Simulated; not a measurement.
# Al_Si in SiC (P6_3mc), charge −1

How does the lattice of SiC (P6_3mc) respond to Al_Si at charge −1, and which states lie at the filling edge? The model is a cell of 108 host atoms with 1 Si taken out and 1 Al put in.

Main program and level: unnamed code; plane-wave PAW DFT, r2SCAN; relaxation and single points of a defect supercell at fixed charge in a uniform background.

### Step 1. The starting structure

The cell holds 108 atoms: 53 Si, 54 C and 1 Al. Cell: a = 9.236 Å, b = 9.236 Å, c = 15.108 Å, α = 90.0°, β = 90.0°, γ = 120.0°. It derives from SiC (space group P6_3mc). Nearest the centre at fractional (0.667, 0.667, 0.500): Al101 at 0.00 Å, C71 at 1.89 Å, C107 at 1.89 Å, C59 at 1.89 Å, C104 at 1.89 Å, Si77 at 3.08 Å, Si53 at 3.08 Å, Si5 at 3.08 Å. The cell carries charge −1.

Screening for the image-charge correction: ε∞ = (7.09, 7.09, 7.35), ε0 = (10.43, 10.43, 10.95), computed on the host (DFPT, PBEsol, on the r2SCAN cell), and a cell off the functional's own equilibrium shifts the ionic part.

The cell's shortest repeat is 9.2 Å.

### Step 2. Geometry, r2SCAN

Random displacements of about 0.05 Å break the site symmetry at the start, so that the relaxation can reach a distorted minimum if there is one. Forces are taken at one point at (¼, ¼, ¼). The cell holds 1 electron more than the neutral one, with a uniform background that keeps it neutral on the whole.

File qm1.relax/input.yaml:

```yaml
crystal:
  lattice:
    - [3.07866498, 0.0, 0.0]
    - [-1.53933249, 2.66620208, 0.0]
    - [0.0, 0.0, 15.1078644]
  atoms:
    - { symbol: Si, position: [0.33333333, 0.66666667, 0.8329854] }
    - { symbol: Si, position: [0.66666667, 0.33333333, 0.3329854] }
    - { symbol: Si, position: [0.66666667, 0.33333333, 0.66650102] }
    - { symbol: Si, position: [0.33333333, 0.66666667, 0.16650102] }
    - { symbol: Si, position: [0.0, 0.0, 0.49972248] }
    - { symbol: Si, position: [0.0, 0.0, 0.99972248] }
    - { symbol: C, position: [0.0, 0.0, 0.87436694] }
    - { symbol: C, position: [0.0, 0.0, 0.37436694] }
    - { symbol: C, position: [0.33333333, 0.66666667, 0.70799668] }
    - { symbol: C, position: [0.66666667, 0.33333333, 0.20799668] }
    - { symbol: C, position: [0.66666667, 0.33333333, 0.54152848] }
    - { symbol: C, position: [0.33333333, 0.66666667, 0.04152848] }
  supercell: [3, 3, 1]
  defects: [{ substitution: { at: 100, symbol: Al } }]
total_charge: -1
basis:
  ecutwfc: 500
  xc_grid: 2
hamiltonian:
  xc: r2scan
  pseudopotentials: { kind: paw, paw: { folder: soft_1 } }
kpoints:
  mp_grid: { grid: [1, 1, 1], shift: [0.25, 0.25, 0.25] }
scf:
  occupations: { method: fixed }
  max_iter: 100
output:
  forces: true
  charged_corrections:
    epsilon: [7.09, 7.09, 7.35]
    static_epsilon: [10.43, 10.43, 10.95]
relax:
  f_tol: 0.02
  max_steps: 80
  random_displacement: { amplitude: 0.05, seed: 4907 }
checkpoint:
  write: "../qm1.relax.run"
  compress: false
  write_wavefunctions: true
  write_every: 100000
```

On the command line:

```console
$ dft run input.yaml --threads 4 --pin off --max-ram 15073MiB --backend cpu --events-out ev --progress --plain --runs-dir out
```

Numbers of over 12 decimals in the logs are rounded to 6 here.

What it wrote:

```text
[... repeated set-up lines and file paths are left out, and long positions are rounded to six places ...]
Engine: dft, aarch64-unknown-linux-gnu
Pseudopotentials: kind: paw
Pseudopotential: Si, paw, valence charge 4, recommended cutoff 500 eV (meta_gga), soft_1/Si.paw
Pseudopotential: C, paw, valence charge 4, recommended cutoff 500 eV (meta_gga), soft_1/C.paw
Pseudopotential: Al, paw, valence charge 3, recommended cutoff 500 eV (meta_gga), soft_1/Al.paw
Functional definition: r2SCAN
  parameter k0 = 0.174
  parameter k1 = 0.065
  parameter a1 = 4.9479
  exchange = r2scan_x(k0 = k0, k1 = k1, a1 = a1)
  correlation = r2scan_c
Crystal: 108 atoms, lattice volume = 1116.095 Å³
Basis set: ecut = 500 eV, 28399 PW (Γ), exchange–correlation on 144×144×240 points (8 copies of the dense FFT grid, shifted against one another)
Bands: 324, of which v1, the nominal top of the filled ones, is band 216 counted from 1 (215 counted from 0)
Symmetry: 1 space group operations
k-points: 1
Non-local potential: Si, projectors of the file, l = 0: 2, l = 1: 2, l = 2: 1
Non-local potential: C, projectors of the file, l = 0: 2, l = 1: 2, l = 2: 1
Non-local potential: Al, projectors of the file, l = 0: 2, l = 1: 2, l = 2: 1
PAW form: soft (Blöchl's): semilocal exchange-correlation on the pseudo side does not see the compensation charge
PAW frozen core: Si, regenerated for the run's functional (the file was generated under x = pbe(κ = 0.804, μ = 0.219515), c = pbe(β = 0.066725))
PAW frozen core: C, regenerated for the run's functional (the file was generated under x = pbe(κ = 0.804, μ = 0.219515), c = pbe(β = 0.066725))
PAW frozen core: Al, regenerated for the run's functional (the file was generated under x = pbe(κ = 0.804, μ = 0.219515), c = pbe(β = 0.066725))
PAW one-centre angular grid: Si, 302 points (default); XC on 160 Gauss nodes
PAW one-centre angular grid: C, 302 points (default); XC on 219 of its mesh's 2255 points in the sphere
PAW one-centre angular grid: Al, 302 points (default); XC on 160 Gauss nodes
Initial density: superposition of atomic densities (chi_scale 0.1, normalization cell, long waves kept (reshape's long-wave potential 0.05 eV rms))
Initial wavefunctions: pseudopotential atomic-orbital guess
Functional: x = r2scan, c = r2scan; τ floored in thin density (d = 2e-4 eV/Å³)
SCF iter   1: F=—  HF=-48080.612001 eV  |F-HF|=—  |Δ(HF+E_count)|=         —  Δρ=1.32e-1  dr2=2.44e2  dr2_τ=2.78e1  ethr=3.10e-3  ⟨swp⟩=5.0  Hψ=1111  notcnv=0  defer=105
preconditioner: auto → Resta (q_TF=auto, 2.329 Å⁻¹)  ε∞=3.9  [insulator: Δε(μ)=4.275 eV  Ē_g=13.675 eV  n_scr=244 (ndim 8)  ℏωp=23.1 eV  f_vac=0.000  ε∞_Penn≈3.9]
SCF iter   2: F=—  HF=-48020.116016 eV  |F-HF|=—  |Δ(HF+E_count)|=    6.05e1  Δρ=4.88e-2  dr2=2.50e1  dr2_τ=2.77e0  ethr=3.10e-3  ⟨swp⟩=3.0  Hψ=677  notcnv=0  defer=104
SCF iter   3: F=—  HF=-48021.657359 eV  |F-HF|=—  |Δ(HF+E_count)|=    1.54e0  Δρ=1.87e-2  dr2=2.57e0  dr2_τ=8.61e-2  ethr=3.10e-3  ⟨swp⟩=2.0  Hψ=427  notcnv=0  defer=105
SCF iter   4: F=—  HF=-48022.143480 eV  |F-HF|=—  |Δ(HF+E_count)|=   4.86e-1  Δρ=1.70e-3  dr2=2.53e-2  dr2_τ=2.78e-3  ethr=5.96e-4  ⟨swp⟩=3.0  Hψ=550  notcnv=0  defer=106
SCF iter   5: F=—  HF=-48022.146761 eV  |F-HF|=—  |Δ(HF+E_count)|=   3.28e-3  Δρ=4.38e-4  dr2=2.53e-3  dr2_τ=1.72e-4  ethr=5.85e-6  ⟨swp⟩=3.0  Hψ=398  notcnv=0  defer=106
SCF iter   6: F=—  HF=-48022.146750 eV  |F-HF|=—  |Δ(HF+E_count)|=   1.07e-5  Δρ=1.19e-4  dr2=1.87e-4  dr2_τ=1.79e-5  ethr=5.86e-7  ⟨swp⟩=3.0  Hψ=542  notcnv=0  defer=106
SCF iter   7: F=-48022.146768 eV  HF=-48022.146769 eV  |F-HF|=1.10e-6  |Δ(HF+E_count)|=   1.92e-5  Δρ=2.96e-5  dr2=9.15e-6  dr2_τ=8.33e-7  ethr=2.31e-9  ⟨swp⟩=3.0  Hψ=1162  notcnv=0
SCF 1 converged in 7 iterations: F = -48022.146768 eV  dr2 = 9.15e-6
  greatest PAW one-centre occupation: 0.673 electrons in one spin orbital (limit 2), on the C atom at site 70 (counted from 0), in its partial waves of l = 0
relax step   1: F+E_penalty+E_count = -48022.14676838 eV  Δ(F+E_penalty+E_count) = +0.000e0 eV  max|allowed force component| = 3.614e0 eV/Å  Δτ_max = 0.0000 Å  (7 SCF iters, dr2 threshold 1.00e-5 eV, accepted)
[... the SCF cycles and remarks between the steps are left out from here to the last step ...]
relax step   2: F+E_penalty+E_count = -48025.40162575 eV  Δ(F+E_penalty+E_count) = -3.255e0 eV  max|allowed force component| = 1.677e0 eV/Å  Δτ_max = 0.0747 Å  (6 SCF iters, dr2 threshold 1.00e-4 eV, accepted)
relax step   3: F+E_penalty+E_count = -48026.43305585 eV  Δ(F+E_penalty+E_count) = -1.031e0 eV  max|allowed force component| = 8.187e-2 eV/Å  Δτ_max = 0.0648 Å  (5 SCF iters, dr2 threshold 1.00e-4 eV, accepted)
relax step   4: F+E_penalty+E_count = -48026.43460244 eV  Δ(F+E_penalty+E_count) = -1.547e-3 eV  max|allowed force component| = 5.287e-2 eV/Å  Δτ_max = 0.0051 Å  (5 SCF iters, dr2 threshold 4.19e-7 eV, accepted)
SCF iter   1: F=—  HF=-48026.436448 eV  |F-HF|=—  |Δ(HF+E_count)|=         —  Δρ=1.66e-4  dr2=1.14e-3  dr2_τ=1.88e-4  ethr=1.28e-6  ⟨swp⟩=5.0  Hψ=606  notcnv=0  defer=106
SCF iter   2: F=—  HF=-48026.436287 eV  |F-HF|=—  |Δ(HF+E_count)|=   1.61e-4  Δρ=1.00e-4  dr2=1.50e-4  dr2_τ=1.00e-6  ethr=2.65e-7  ⟨swp⟩=2.0  Hψ=334  notcnv=0  defer=106
SCF iter   3: F=—  HF=-48026.436243 eV  |F-HF|=—  |Δ(HF+E_count)|=   4.45e-5  Δρ=3.16e-5  dr2=7.94e-6  dr2_τ=2.34e-7  ethr=3.47e-8  ⟨swp⟩=2.0  Hψ=344  notcnv=0  defer=106
SCF iter   4: F=—  HF=-48026.435822 eV  |F-HF|=—  |Δ(HF+E_count)|=   4.20e-4  Δρ=4.98e-6  dr2=3.29e-7  dr2_τ=3.07e-8  ethr=1.84e-9  ⟨swp⟩=2.0  Hψ=394  notcnv=0  defer=103
SCF iter   5: F=-48026.435823 eV  HF=-48026.435823 eV  |F-HF|=1.12e-8  |Δ(HF+E_count)|=   7.70e-8  Δρ=1.51e-6  dr2=3.64e-8  dr2_τ=3.29e-9  ethr=2.31e-11  ⟨swp⟩=5.0  Hψ=970  notcnv=0
SCF 5 converged in 5 iterations: F = -48026.435823 eV  dr2 = 3.64e-8
relax step   5: F+E_penalty+E_count = -48026.43582251 eV  Δ(F+E_penalty+E_count) = -1.220e-3 eV  max|allowed force component| = 3.715e-3 eV/Å  Δτ_max = 0.0016 Å  (5 SCF iters, accepted)
NSCF: frozen V_eff on 1 k-points
the band table was solved once a step of the walk had ended and its energy, with any forces and stress, was formed, with the checks that follow a solve (1764 applications of the Hamiltonian). They found nothing against the state; [...]
iter 1 solved again at ethr=8.46e-12 eV; its pass at ethr=3.10e-3 eV (dr2=3.66e-8 eV) is discarded
SCF iter   1: F=—  HF=-48026.435823 eV  |F-HF|=—  |Δ(HF+E_count)|=         —  Δρ=1.51e-6  dr2=3.65e-8  dr2_τ=3.29e-9  ethr=8.46e-12  ⟨swp⟩=1.0  Hψ=900  notcnv=0
SCF iter   2: F=-48026.435823 eV  HF=-48026.435823 eV  |F-HF|=2.44e-9  |Δ(HF+E_count)|=   1.32e-9  Δρ=7.60e-7  dr2=6.61e-9  dr2_τ=2.64e-10  ethr=8.44e-12  ⟨swp⟩=3.0  Hψ=750  notcnv=0
SCF 6 converged in 2 iterations: F = -48026.435823 eV  dr2 = 6.61e-9
NSCF: frozen V_eff on 1 k-points
the band table was solved once a step of the walk had ended and its energy, with any forces and stress, was formed, with the checks that follow a solve (1060 applications of the Hamiltonian). They found nothing against the state; [...]
SCF converged after 2 iterations
Free energy (F): -48026.435823 eV
Harris-Foulkes:  -48026.435823 eV  (|F-HF|=2.44e-9)
Internal energy: -48026.435823 eV  (E = F + TS)
E sigma→0 (E₀):  -48026.435823 eV
Fermi energy:    9.232671 eV
--- Per-component energies (eV) ---
  E_band       = 1366.413946
  E_kinetic    = 7214.109480
  E_local      = -5154.964480  (includes V_loc(G=0)·N_el)
  E_nonlocal   = 2372.298869
  E_hartree    = 1753.981592
  E_xc         = -5473.509949
  E_vxc        = -6360.848456  (∫ρ·V_xc dr)
  E_paw        = -33432.635203  (= ΣΔE_a)
  E_vpaw       = -508.124513  (= ΣTr[D̂ρ^β])
  E_aug_tail   = 0.000785  (compensation charges beyond the density's cutoff)
  E_vtau       = 295.979113  (kinetic-family band-sum trace: ∫τ·v_τ [+ j·A + Jᵃ·Aᵃ] dr)
  E_ewald      = -15300.268065
  E_core_change = -5.448852  (= ΣΔE_core)
  E_smearing   = -0.000000  (= −TS)
  E_closure    = 0.000000  (closes the sum)
  E_deformation_potential = -18.079271  (in the stress; not in F)
  Σ components = -48026.435823   (vs F -48026.435823, Δ=0.00e0)
--- Forces (eV/Å), atoms counted from 1 ---
  atom   1  Si    -0.00007835     0.00086010    -0.00058346
  atom   2  Si    -0.00140893    -0.00071186    -0.00049956
  [... 2 atoms left out ...]
  atom   5  Si     0.00018236     0.00121749    -0.00337286
  [... 47 atoms left out ...]
  atom  53  Si     0.00104250     0.00146312    -0.00075036
  [... 5 atoms left out ...]
  atom  59  C      0.00057829    -0.00161597    -0.00120408
  [... 5 atoms left out ...]
  atom  65  Si     0.00213524     0.00037269    -0.00191101
  [... 5 atoms left out ...]
  atom  71  C     -0.00162854    -0.00016564    -0.00059584
  [... 5 atoms left out ...]
  atom  77  Si    -0.00075073     0.00092429    -0.00011769
  [... 11 atoms left out ...]
  atom  89  Si    -0.00220883     0.00080419    -0.00083206
  [... 11 atoms left out ...]
  atom 101  Al     0.00032759     0.00037299    -0.00282042
  [... 2 atoms left out ...]
  atom 104  C      0.00020420    -0.00040666    -0.00018196
  [... 2 atoms left out ...]
  atom 107  C      0.00059306    -0.00148450    -0.00180889
  [... 1 atom left out ...]
  max |Σ_I F_I| component: 8.62e-2 eV/Å
--- Charged-cell corrections in eV (Makov–Payne, q = -1.000 e, ε = [10.430, 10.430, 10.950]) ---
  F (periodic)     = -48026.435823  (uncorrected; the corrections below are reported, never added to it)
  E_corr1          = +0.166523  (monopole, q²α_M/2ε̄L, of the cell on which ε is isotropic)
  F Makov-Payne    = -48026.269300  (F + E_corr1; no measured alignment; for a localised charge, not one spread in a band: unchecked)
  no potential alignment in this run, which stands beside a crystal: run the host's input off dft write-host-input, and read the two finished runs by dft place-levels (neither reads a slab, a wire or a sheet, whose cell leaves a vacuum)
--- Band table (eV) ---
  k-point 0: bands = ["-6.4943", "-6.1613", "-6.0208", "-5.9877", [... 316 left out ...] "18.0917", "18.1235", "18.1546", "18.1872"]
--- Relaxed structure (5 steps of the walk, 5 accepted, 0 SCFs on fresh bases) ---
  F+E_penalty+E_count = -48026.43582251 eV   max|allowed force component| = 3.715e-3 eV/Å
  atoms:
    - { symbol: Si, position: [0.111601, 0.221364, 0.832536] }
    - { symbol: Si, position: [0.221718, 0.111302, 0.333352] }
    [... 2 atoms left out ...]
    - { symbol: Si, position: [-0.000174, -0.001600, 0.500414] }
    [... 47 atoms left out ...]
    - { symbol: Si, position: [0.334642, 0.333202, 0.500415] }
    [... 5 atoms left out ...]
    - { symbol: C, position: [0.550764, 0.435178, 0.543320] }
    [... 5 atoms left out ...]
    - { symbol: Si, position: [0.334494, 0.668550, 0.500417] }
    [... 5 atoms left out ...]
    - { symbol: C, position: [0.550886, 0.782195, 0.543336] }
    [... 5 atoms left out ...]
    - { symbol: Si, position: [0.664506, -0.001461, 0.500405] }
    [... 11 atoms left out ...]
    - { symbol: Si, position: [0.664555, 0.333136, 0.500406] }
    [... 11 atoms left out ...]
    - { symbol: Al, position: [0.666265, 0.666744, 0.499388] }
    [... 2 atoms left out ...]
    - { symbol: C, position: [0.666038, 0.666986, 0.368584] }
    [... 2 atoms left out ...]
    - { symbol: C, position: [0.897885, 0.782324, 0.543321] }
    [... 1 atom left out ...]
```

The job ended after 2.9 min (4 threads of Arm Neoverse V1, shared host; peak memory 3 GiB; 11 min of CPU time).

The steps of the relaxation:

| step | energy less that of the first step (eV) | largest force component (eV/Å) |
| --- | --- | --- |
| 1 | 0.0000 | 3.6138 |
| 2 | -3.2549 | 1.6770 |
| 3 | -4.2863 | 0.0819 |
| 4 | -4.2878 | 0.0529 |
| 5 | -4.2891 | 0.0037 |

The atoms that moved most (Å, from the sites as typed, ahead of the random displacement, the mean shift of all atoms taken out):

```csv
atom,dx,dy,dz,length
C104,-0.009,0.005,-0.087,0.087
C71,-0.066,0.038,0.028,0.081
C107,0.060,0.039,0.028,0.077
C59,-0.003,-0.071,0.028,0.077
Si29,-0.011,0.018,0.011,0.024
Si89,-0.021,0.001,0.011,0.023
Si65,0.000,0.018,0.011,0.021
Si77,-0.015,-0.009,0.011,0.021
```

The largest force component ends at 0.0037 eV/Å, within the tolerance of 0.02 eV/Å. The energy fell by 4.29 eV, counted from the randomly displaced start.

Neighbours of Al101 at the end:

```csv
atom,distance (Å)
C71,1.962
C59,1.968
C107,1.968
C104,1.976
Si53,3.072
Si5,3.072
Si77,3.073
Si65,3.073
Si89,3.073
Si29,3.073
Si63,3.076
Si62,3.078
Si50,3.078
Si98,3.078
Si99,3.083
Si51,3.084
```

(Part 1 of 2 ends here.)

[Logs are printed without paths, hosts, clocks, repeated set-up lines and the standing remarks that a program may print on its own settings, such as how far it seeks lower states.]

[Hosts, paths, dates, database ids (printed as entryN), source tags and the programs' standing remarks are cut or masked in the printed files.]

[A defect's name tells the site on which it was built; relaxed atoms can leave that site.]

[For some hosts the program warned that the k-mesh of the response run may be too coarse for force constants and the static dielectric constant; such warnings are not shown here.]
